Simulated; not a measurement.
# CuI (Marshite): parallel and opposed starts

A self-consistent run ends on one state, which hangs on the start. Several orders of CuI (Marshite) are therefore started and their energies compared.

Method: LDA with U = 3.6 eV on Cu d; plane-wave spin-polarised DFT, collinear, default PAW files, self-consistent single point.

The database entry behind the starting cell differs from later determinations by our own check (about 0.15 % long (mineral sample)), so it need not match the best structure at ambient conditions.

### Step 1. The structure

Symmetry: F-43m, No. 216, cubic system. The conventional cell has a = 6.063 Å, b = 6.063 Å, c = 6.063 Å, α = 90.00°, β = 90.00°, γ = 90.00°. Nearest to Cu lie 4 I at 2.63 Å. Nearest to I lie 4 Cu at 2.63 Å. Farther neighbours and most contacts between anions are not listed.

### Step 2. Start 1: ferro +

A self-consistent run from these starting moments shows which magnetic state they lead to.

All moments start parallel, the simplest order.

The input, input.yaml:

```yaml
crystal:
  lattice:
    - [0.0, 3.0315, 3.0315]
    - [3.0315, 0.0, 3.0315]
    - [3.0315, 3.0315, 0.0]
  atoms:
    - { symbol: Cu, position: [0.25, 0.25, 0.25], spin: 1.0 }
    - { symbol: I, position: [0.0, 0.0, 0.0] }
magnetization:
  spin_polarized: true
kpoints:
  mp_grid: { grid: [10, 10, 10] }
hamiltonian:
  xc: lda
  hubbard: { sites: [{ species: Cu, l: d, u_eff: 3.6 }] }
scf:
  occupations: { method: fermi_dirac, width: 0.1 }
checkpoint:
  write: ground.run
  compress: false
  write_wavefunctions: false
  write_every: 100000
```

On the command line:

```sh
$ dft run input.yaml --threads 2 --pin off --max-ram 5120MiB --backend cpu --events-out ev --progress --plain --runs-dir out
```

Numbers of over 12 decimals in the logs are rounded to 6 here.

Output:

```text
Cu: projections on atomic orbitals take those of the free atom [Ne] 3s2 3p6 3d10 4s1, of charge +0.00 (hamiltonian.pseudopotentials.projection_atoms); the dataset's partial waves leave at most 2.0e-6 of an orbital's norm unspanned inside its sphere
I: projections on atomic orbitals take those of the free atom [Kr] 4d10 5s2 5p5, of charge +0.00 (hamiltonian.pseudopotentials.projection_atoms); the dataset's partial waves leave at most 9.4e-6 of an orbital's norm unspanned inside its sphere
Engine: dft, aarch64-unknown-linux-gnu
Pseudopotentials: kind: paw
Pseudopotential: Cu, paw, valence charge 19, recommended cutoff 420 eV (normal), Cu.paw
Pseudopotential: I, paw, valence charge 17, recommended cutoff 420 eV (normal), I.paw
Functional definition: SPW92
  exchange = slater_x
  correlation = pw_c
Crystal: 2 atoms, lattice volume = 55.719 Å³
Basis set: ecut = 420 eV, 1067 PW (Γ)
Bands: 23, of which v1, the nominal top of the filled ones, is band 18 counted from 1 (17 counted from 0)
Symmetry: 24 space group operations
Space group: F-43m (ITA 216), of the structure as read, at distance tolerance 3.8e-5 Å
Magnetic group: BNS 216.74 (UNI 1576), of the structure as read, at distance tolerance 3.8e-5 Å
k-points: 47 of 1000 (time reversal used)
Non-local potential: Cu, projectors of the file, l = 0: 3, l = 1: 2, l = 2: 3, l = 3: 1
Non-local potential: I, projectors of the file, l = 0: 2, l = 1: 2, l = 2: 2, l = 3: 2
PAW form: soft (Blöchl's): semilocal exchange-correlation on the pseudo side does not see the compensation charge
PAW frozen core: Cu, regenerated for the run's functional, and the local potential with it (the file was generated under x = pbe(κ = 0.804, μ = 0.219515), c = pbe(β = 0.066725))
PAW frozen core: I, regenerated for the run's functional, and the local potential with it (the file was generated under x = pbe(κ = 0.804, μ = 0.219515), c = pbe(β = 0.066725))
PAW one-centre angular grid: Cu, 590 points (default); XC on 64 Gauss nodes
PAW one-centre angular grid: I, 590 points (default); XC on 64 Gauss nodes
Initial density: superposition of atomic densities (chi_scale 0.1, normalization cell, long waves kept (reshape's long-wave potential 0.00 eV rms))
Starting moments: Σ|m| = 1 μB on 1 of 2 sites
Initial wavefunctions: pseudopotential atomic-orbital guess
Functional: x = slater, c = lda
SCF iter   1: F=—  HF=-13912.304732 eV  |F-HF|=—  |Δ(HF+E_count)|=         —  Δρ=9.49e-2 (↑3.49e-2 ↓9.49e-2)  dr2=3.25e0  dr2_m=1.98e0  M=0.000 μB ∫|m|=0.101 μB  β_m=0.30  ethr=3.10e-3  ⟨swp⟩=5.9  Hψ=9977  notcnv=0
preconditioner: auto → none  [insulator: Δε(μ)=1.325 eV  Ē_g=11.590 eV  σ=0.100 eV  W_gap=0.99  n_scr=14 (ndim 8)  ℏωp=21.1 eV  f_vac=0.154  D(μ)=0.00/eV (n_scr^D=0)  ε∞_Penn≈4.3]
SCF iter   2: F=—  HF=-13911.527357 eV  |F-HF|=—  |Δ(HF+E_count)|=   7.77e-1  Δρ=5.59e-2 (↑5.59e-2 ↓3.23e-2)  dr2=2.56e-1  dr2_m=9.52e-1  M=0.000 μB ∫|m|=0.114 μB  β_m=0.30  ethr=3.10e-3  ⟨swp⟩=3.8  Hψ=5274  notcnv=0  defer=36
SCF iter   3: F=—  HF=-13911.507608 eV  |F-HF|=—  |Δ(HF+E_count)|=   1.97e-2  Δρ=3.43e-2 (↑2.99e-2 ↓3.43e-2)  dr2=6.39e-2  dr2_m=5.18e-1  M=0.000 μB ∫|m|=0.076 μB  β_m=0.30  ethr=7.11e-4  ⟨swp⟩=2.1  Hψ=4301  notcnv=0  defer=23
SCF iter   4: F=—  HF=-13911.539270 eV  |F-HF|=—  |Δ(HF+E_count)|=   3.17e-2  Δρ=2.52e-2 (↑2.52e-2 ↓2.10e-2)  dr2=8.03e-3  dr2_m=2.71e-1  M=0.000 μB ∫|m|=0.061 μB  β_m=0.30  ethr=1.77e-4  ⟨swp⟩=2.0  Hψ=3434  notcnv=0  defer=23
SCF iter   5: F=—  HF=-13911.568523 eV  |F-HF|=—  |Δ(HF+E_count)|=   2.93e-2  Δρ=1.73e-2 (↑1.73e-2 ↓1.63e-2)  dr2=4.77e-4  dr2_m=1.44e-1  M=0.000 μB ∫|m|=0.045 μB  β_m=0.30  ethr=2.23e-5  ⟨swp⟩=2.0  Hψ=4325  notcnv=0  defer=25
SCF iter   6: F=—  HF=-13911.579492 eV  |F-HF|=—  |Δ(HF+E_count)|=   1.10e-2  Δρ=1.33e-2 (↑1.33e-2 ↓1.13e-2)  dr2=1.48e-3  dr2_m=7.67e-2  M=0.000 μB ∫|m|=0.034 μB  β_m=0.30  ethr=1.32e-6  ⟨swp⟩=2.0  Hψ=3380  notcnv=0  defer=25
Mixer restart at iter 6: flushing history
spin-set hold released at iteration 6 (site moments contracting): the magnetisation degrees of freedom join the quasi-Newton model from the next iteration; the mixer history was flushed
SCF iter   7: F=—  HF=-13911.584597 eV  |F-HF|=—  |Δ(HF+E_count)|=   5.11e-3  Δρ=9.09e-3 (↑9.09e-3 ↓8.86e-3)  dr2=3.25e-5  dr2_m=4.12e-2  M=0.000 μB ∫|m|=0.025 μB  β_m=0.65  ethr=1.32e-6  ⟨swp⟩=2.0  Hψ=3035  notcnv=0  defer=25
SCF iter   8: F=—  HF=-13911.598074 eV  |F-HF|=—  |Δ(HF+E_count)|=   1.35e-2  Δρ=4.78e-3 (↑4.78e-3 ↓4.14e-3)  dr2=2.77e-2  dr2_m=5.32e-5  M=-0.000 μB ∫|m|=0.003 μB  β_m=0.44  ethr=9.02e-8  ⟨swp⟩=4.5  Hψ=6108  notcnv=0  defer=25
SCF iter   9: F=—  HF=-13911.590419 eV  |F-HF|=—  |Δ(HF+E_count)|=   7.65e-3  Δρ=1.50e-4 (↑1.50e-4 ↓1.43e-4)  dr2=1.30e-5  dr2_m=8.00e-6  M=-0.000 μB ∫|m|=0.002 μB  β_m=0.72  ethr=9.02e-8  ⟨swp⟩=4.5  Hψ=6699  notcnv=0  defer=25
SCF iter  10: F=—  HF=-13911.590437 eV  |F-HF|=—  |Δ(HF+E_count)|=   1.81e-5  Δρ=8.16e-5 (↑3.98e-5 ↓8.16e-5)  dr2=1.65e-6  dr2_m=1.43e-6  M=-0.000 μB ∫|m|=0.001 μB  β_m=0.86  ethr=3.61e-8  ⟨swp⟩=2.0  Hψ=3121  notcnv=0  defer=31
SCF iter  11: F=—  HF=-13911.590440 eV  |F-HF|=—  |Δ(HF+E_count)|=   2.84e-6  Δρ=1.38e-5 (↑1.38e-5 ↓3.37e-6)  dr2=1.86e-7  dr2_m=1.50e-8  M=-0.000 μB ∫|m|=0.000 μB  β_m=0.77  ethr=4.59e-9  ⟨swp⟩=1.5  Hψ=2970  notcnv=0  defer=31
iter 12 did not close the SCF: its close was put off for a magnetic moment that had not settled (scf_convergence_deferred on its scf_iter line)
SCF iter  12: F=-13911.590440 eV  HF=-13911.590440 eV  |F-HF|=1.32e-8  |Δ(HF+E_count)|=   7.94e-8  Δρ=3.63e-6 (↑1.54e-6 ↓3.63e-6)  dr2=1.53e-8  dr2_m=2.29e-9  M=0.000 μB ∫|m|=0.000 μB  β_m=0.70  ethr=2.78e-10  ⟨swp⟩=3.0  Hψ=5010  notcnv=0
iter 13 did not close the SCF: its close was put off for a magnetic moment that had not settled (scf_convergence_deferred on its scf_iter line)
SCF iter  13: F=-13911.590440 eV  HF=-13911.590440 eV  |F-HF|=5.51e-10  |Δ(HF+E_count)|=   4.73e-9  Δρ=1.06e-6 (↑1.06e-6 ↓1.02e-6)  dr2=5.73e-11  dr2_m=5.35e-10  M=0.000 μB ∫|m|=0.000 μB  β_m=0.81  ethr=4.26e-11  ⟨swp⟩=1.0  Hψ=5980  notcnv=0
SCF iter  14: F=-13911.590440 eV  HF=-13911.590440 eV  |F-HF|=7.28e-12  |Δ(HF+E_count)|=  6.88e-10  Δρ=1.73e-7 (↑1.60e-7 ↓1.73e-7)  dr2=1.05e-11  dr2_m=1.06e-11  M=0.000 μB ∫|m|=0.000 μB  ethr=1.00e-12  ⟨swp⟩=1.5  Hψ=5934  notcnv=0
SCF 1 converged in 14 iterations: F = -13911.590440 eV  dr2 = 1.05e-11
  greatest PAW one-centre occupation: 1.000 electrons in one spin orbital (limit 2), on the Cu atom at site 0 (counted from 0), in its partial waves of l = 1
WARN: the starting moments were not kept: the SCF closed with an absolute magnetisation of 2.4e-6 μB, where they sum to 1 μB in size (1 site). That is at most 0.1 of that sum. Measured as dr2_m measures the in/out step, that magnetisation stands 1.0e-12 eV from none, at or under the dr2_threshold of 1.0e-7 eV: it is no larger than a step whose dr2_m would equal this threshold. The system may hold no moment; this SCF  [...]
SCF converged after 14 iterations
Magnetization: 0.0000 μB (18.0000 up, 18.0000 down)
Absolute magnetization: 0.0000 μB (∫|ρ↑−ρ↓|, with the PAW one-centre terms)
Spin contamination: 0.0000 ħ² per cell (⟨S²⟩ above its minimum at these occupations)
Per-site moments (μB) at R_I (Å): [(-9.871958662838602e-8, 1.082959), (6.233758353569004e-7, 1.082959)]
Free energy (F): -13911.590440 eV
Harris-Foulkes:  -13911.590440 eV  (|F-HF|=7.28e-12)
Internal energy: -13911.590434 eV  (E = F + TS)
E sigma→0 (E₀):  -13911.590437 eV
Entropy (-TS):   -0.000006 eV (-0.003 meV/atom)
Fermi energy:    8.094100 eV
--- Per-component energies (eV) ---
  E_band       = -889.488757
  E_kinetic    = 491.337025
  E_local      = -7637.836368  (includes V_loc(G=0)·N_el)
  E_nonlocal   = 324.581459
  E_hartree    = 3544.689152
  E_xc         = -213.958405
  E_vxc        = -241.073451  (∫ρ·V_xc dr)
  E_hubbard    = 0.108991  (on-site DFT+U / exact-exchange correction)
  E_vhub       = -17.672346  (the Hubbard potential's part of the band-sum identity)
  E_paw        = -6267.612011  (= ΣΔE_a)
  E_vpaw       = -898.203341  (= ΣTr[D̂ρ^β])
  E_aug_tail   = 0.000299  (compensation charges beyond the density's cutoff)
  E_ewald      = -4154.131452
  E_core_change = 1.230875  (= ΣΔE_core)
  E_smearing   = -0.000006  (= −TS)
  E_closure    = -0.000000  (closes the sum)
  Σ components = -13911.590440   (vs F -13911.590440, Δ=0.00e0)
Occupation matrices written to <dir>
```

Run time: 8.6 s. Hardware: 2 threads of Arm Neoverse V2, shared host; peak memory 0.42 GiB; 16 s of CPU time.

The column dr2 measures how far the density is from self-consistency, as an energy; F and HF (Harris–Foulkes) agree once it is small.

The site moment vanishes on all atoms.

The run ends non-magnetic by the rule used here (no moment over 0.15 μB; the largest is 0.000).

### Step 3. Start 2: antiferro q=(0,1/2,1/2) +−

Wavevectors q are in fractions of the reciprocal vectors of the first cell as typed.

Opposed moments come next; the k mesh has the same density, so that energies compare.

The cell is doubled to 4 atoms to hold this order.

input.yaml, the sections that differ from step 2:

```yaml
crystal:
  lattice:
    - [0.0, 3.0315, 3.0315]
    - [6.063, 0.0, 6.063]
    - [6.063, 3.0315, 3.0315]
  atoms:
    - { symbol: Cu, position: [0.25, 0.0, 0.25], spin: 1.0 }
    - { symbol: Cu, position: [0.25, 0.5, 0.25], spin: -1.0 }
    - { symbol: I, position: [0.0, 0.0, 0.0] }
    - { symbol: I, position: [0.0, 0.5, 0.0] }
kpoints:
  mp_grid: { grid: [10, 5, 10] }
# magnetization, hamiltonian, scf, checkpoint: as in step 2
```

Output:

```text
[...]
Crystal: 4 atoms, lattice volume = 111.438 Å³
Basis set: ecut = 420 eV, 2173 PW (Γ)
Bands: 45, of which v1, the nominal top of the filled ones, is band 36 counted from 1 (35 counted from 0)
Symmetry: 8 space group operations
[...]
k-points: 63 of 500 (time reversal used)
[...]
Starting moments: Σ|m| = 2 μB on 2 of 4 sites
Starting magnetic order: antiferromagnet; a translation exchanges its spin sublattices: spin-degenerate at every k-point
[...]
SCF iter   1: F=—  HF=-27824.609768 eV  |F-HF|=—  |Δ(HF+E_count)|=         —  Δρ=7.14e-2 (↑7.14e-2 ↓7.14e-2)  dr2=6.46e0  dr2_m=3.95e0  M=0.000 μB ∫|m|=0.150 μB  β_m=0.30  ethr=3.10e-3  ⟨swp⟩=8.9  Hψ=12283  notcnv=0  defer=9
[...]
spin=Collinear: Resta preconditioning applied to the charge; magnetization (m = ρ↑ − ρ↓) channel mixes plain (no charge-response kernel on spin).
SCF iter   2: F=—  HF=-27823.377265 eV  |F-HF|=—  |Δ(HF+E_count)|=    1.23e0  Δρ=4.54e-2 (↑4.54e-2 ↓4.54e-2)  dr2=1.36e0  dr2_m=1.95e0  M=0.000 μB ∫|m|=0.150 μB  β_m=0.30  ethr=3.10e-3  ⟨swp⟩=3.0  Hψ=5121  notcnv=0  defer=142
[...]
SCF iter  14: F=-27823.180880 eV  HF=-27823.180880 eV  |F-HF|=8.55e-10  |Δ(HF+E_count)|=   2.55e-8  Δρ=5.35e-7 (↑5.35e-7 ↓5.35e-7)  dr2=2.64e-9  dr2_m=1.13e-11  M=0.000 μB ∫|m|=0.000 μB  ethr=4.45e-11  ⟨swp⟩=1.0  Hψ=6717  notcnv=0
SCF 1 converged in 14 iterations: F = -27823.180880 eV  dr2 = 2.64e-9
[...]
SCF converged after 14 iterations
Magnetization: 0.0000 μB (36.0000 up, 36.0000 down)
Absolute magnetization: 0.0000 μB (∫|ρ↑−ρ↓|, with the PAW one-centre terms)
[...]
Per-site moments (μB) at R_I (Å): [(-1.514530834946225e-7, 1.082959), (1.5145308349462225e-7, 1.082959), (6.035309646530176e-17, 1.082959), (-6.035314114481833e-17, 1.082959)]
Free energy (F): -27823.180880 eV
[...]
Internal energy: -27823.180868 eV  (E = F + TS)
E sigma→0 (E₀):  -27823.180874 eV
Entropy (-TS):   -0.000013 eV (-0.003 meV/atom)
Fermi energy:    8.094094 eV
[...]
Occupation matrices written to <dir>
```

Wall time 19 s (2 threads); peak memory 0.69 GiB; 37 s of CPU time.

The site moment vanishes on all atoms.

The run ends non-magnetic by the rule used here (no moment over 0.15 μB; the largest is 0.000).

### Step 4. What came out

* lowest state found: non-magnetic
* starts that kept a moment: 0 of 2

**Reading.** None of the 2 starts keeps a moment, so these runs find no magnetism at this level; orders in larger cells may still exist. The runs' energies spread over under 0.001 meV an atom.

**Limits.** Only 1 distinct collinear end states were compared; further patterns, canted and longer-period orders are not in the ranking. The cell is a database entry; whether it is the phase that this substance takes at low temperature was not checked, so the results belong to this structure alone.

[Logs and program files are shortened in this print: banners, set-up blocks, solver, clock and traceback lines can be left out without a mark of their own.]

[Logs are printed without paths, hosts, clocks, repeated set-up lines and the standing remarks that a program may print on its own settings, such as how far it seeks lower states.]

[Hosts, paths, dates, database ids (printed as entryN), source tags and the programs' standing remarks are cut or masked in the printed files.]

[Where a cell is said to come from a database of computed structures, the database is the Materials Project.]
